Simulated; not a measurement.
# AlNi (Pm-3m): in-plane stress against strain, fitted and tested on a withheld row

The database entry behind the starting cell differs from later determinations by our own check (about 0.2 % short), so it need not match the best structure at ambient conditions.

System: AlNi (Pm-3m), 1 Al and 1 Ni in the cell. From the study “AlNi (Pm-3m): modes against biaxial strain in the (111) plane”.

Method: DFT PBEsol, scalar-relativistic, plane waves, PAW; PAW set soft_1. Settings shared by all rows: cutoff 420 eV. The runs are without spin polarisation, although the cell has an odd electron count. The PAW files were made for PBE; the program adapts parts of them to the functional of the run, but their partial waves stay those of PBE, an approximation that was not tested in this session. Only the zone centre was solved, so an instability at another wavevector cannot show here.

Stress is positive in compression; energies are extrapolated to zero smearing, and E0 is that at rest; the edges not held and the atoms are relaxed in each cell; all runs use 16×16×16 k points and Methfessel-Paxton smearing of 0.2 eV.

The table, with one value held back:

```
strain (%)  in-plane stress (GPa)
        -4                  17.76
        -3                  12.91
        -2                      ?
        -1                   3.98
         0                  -0.01
         1                  -3.69
         2                  -7.10
         3                 -10.24
         4                 -13.10
```

Q: Choose a law, fit it, and give the withheld in-plane stress (strain = -2 %).

**Law.** Hooke's law makes the stress proportional to the strain at first, and higher-order elasticity bends the line, so a cubic is fitted; stress is positive in compression. In symbols, σ = c0 + c1 x + c2 x² + c3 x³, x in %, with in-plane stress in GPa.

**Fit.** Least squares on 8 rows gives c0 = 0.0038037, c1 = -3.8463, c2 = 0.14604 and c3 = -7.8321e-4.

```
strain (%)  computed      fit  computed − fit
        -4     17.76   17.776          -0.016
        -3     12.91   12.878           0.032
        -1      3.98    3.997          -0.017
         0     -0.01    0.004          -0.014
         1     -3.69   -3.697           0.007
         2     -7.10   -7.111           0.011
         3    -10.24  -10.242           0.002
         4    -13.10  -13.095          -0.005
```

The slope at zero strain gives a biaxial modulus of −100 c1 = 385 GPa in the (111) plane.

**Prediction.** At strain = -2 % the law predicts 8.287 GPa. The computed value is 8.29 GPa, within one unit of its last digit of the prediction. The row lies between fitted rows, so this is an interpolation. The miss is of the size of the rounding of the printed values.

Wall times in the study that this comes from, which may hold more runs than are used here (PBEsol, AlNi, 2 atoms, cutoff 420 eV), all on 4 threads of Intel Xeon at 2.50GHz (Skylake/Cascade Lake), shared host:

| run | k-mesh | runs | wall time |
| --- | --- | --- | --- |
| cell relaxation | 14×14×14 | 1 | 6.7 s |
| cell relaxation | 16×16×16 | 9 | 6.8 to 25 s each |
| DFPT phonons | 16×16×16 | 9 | 21 to 62 s each |

[Logs are printed without paths, hosts, clocks, repeated set-up lines and the standing remarks that a program may print on its own settings, such as how far it seeks lower states.]

[Hosts, paths, dates, database ids (printed as entryN), source tags and the programs' standing remarks are cut or masked in the printed files.]
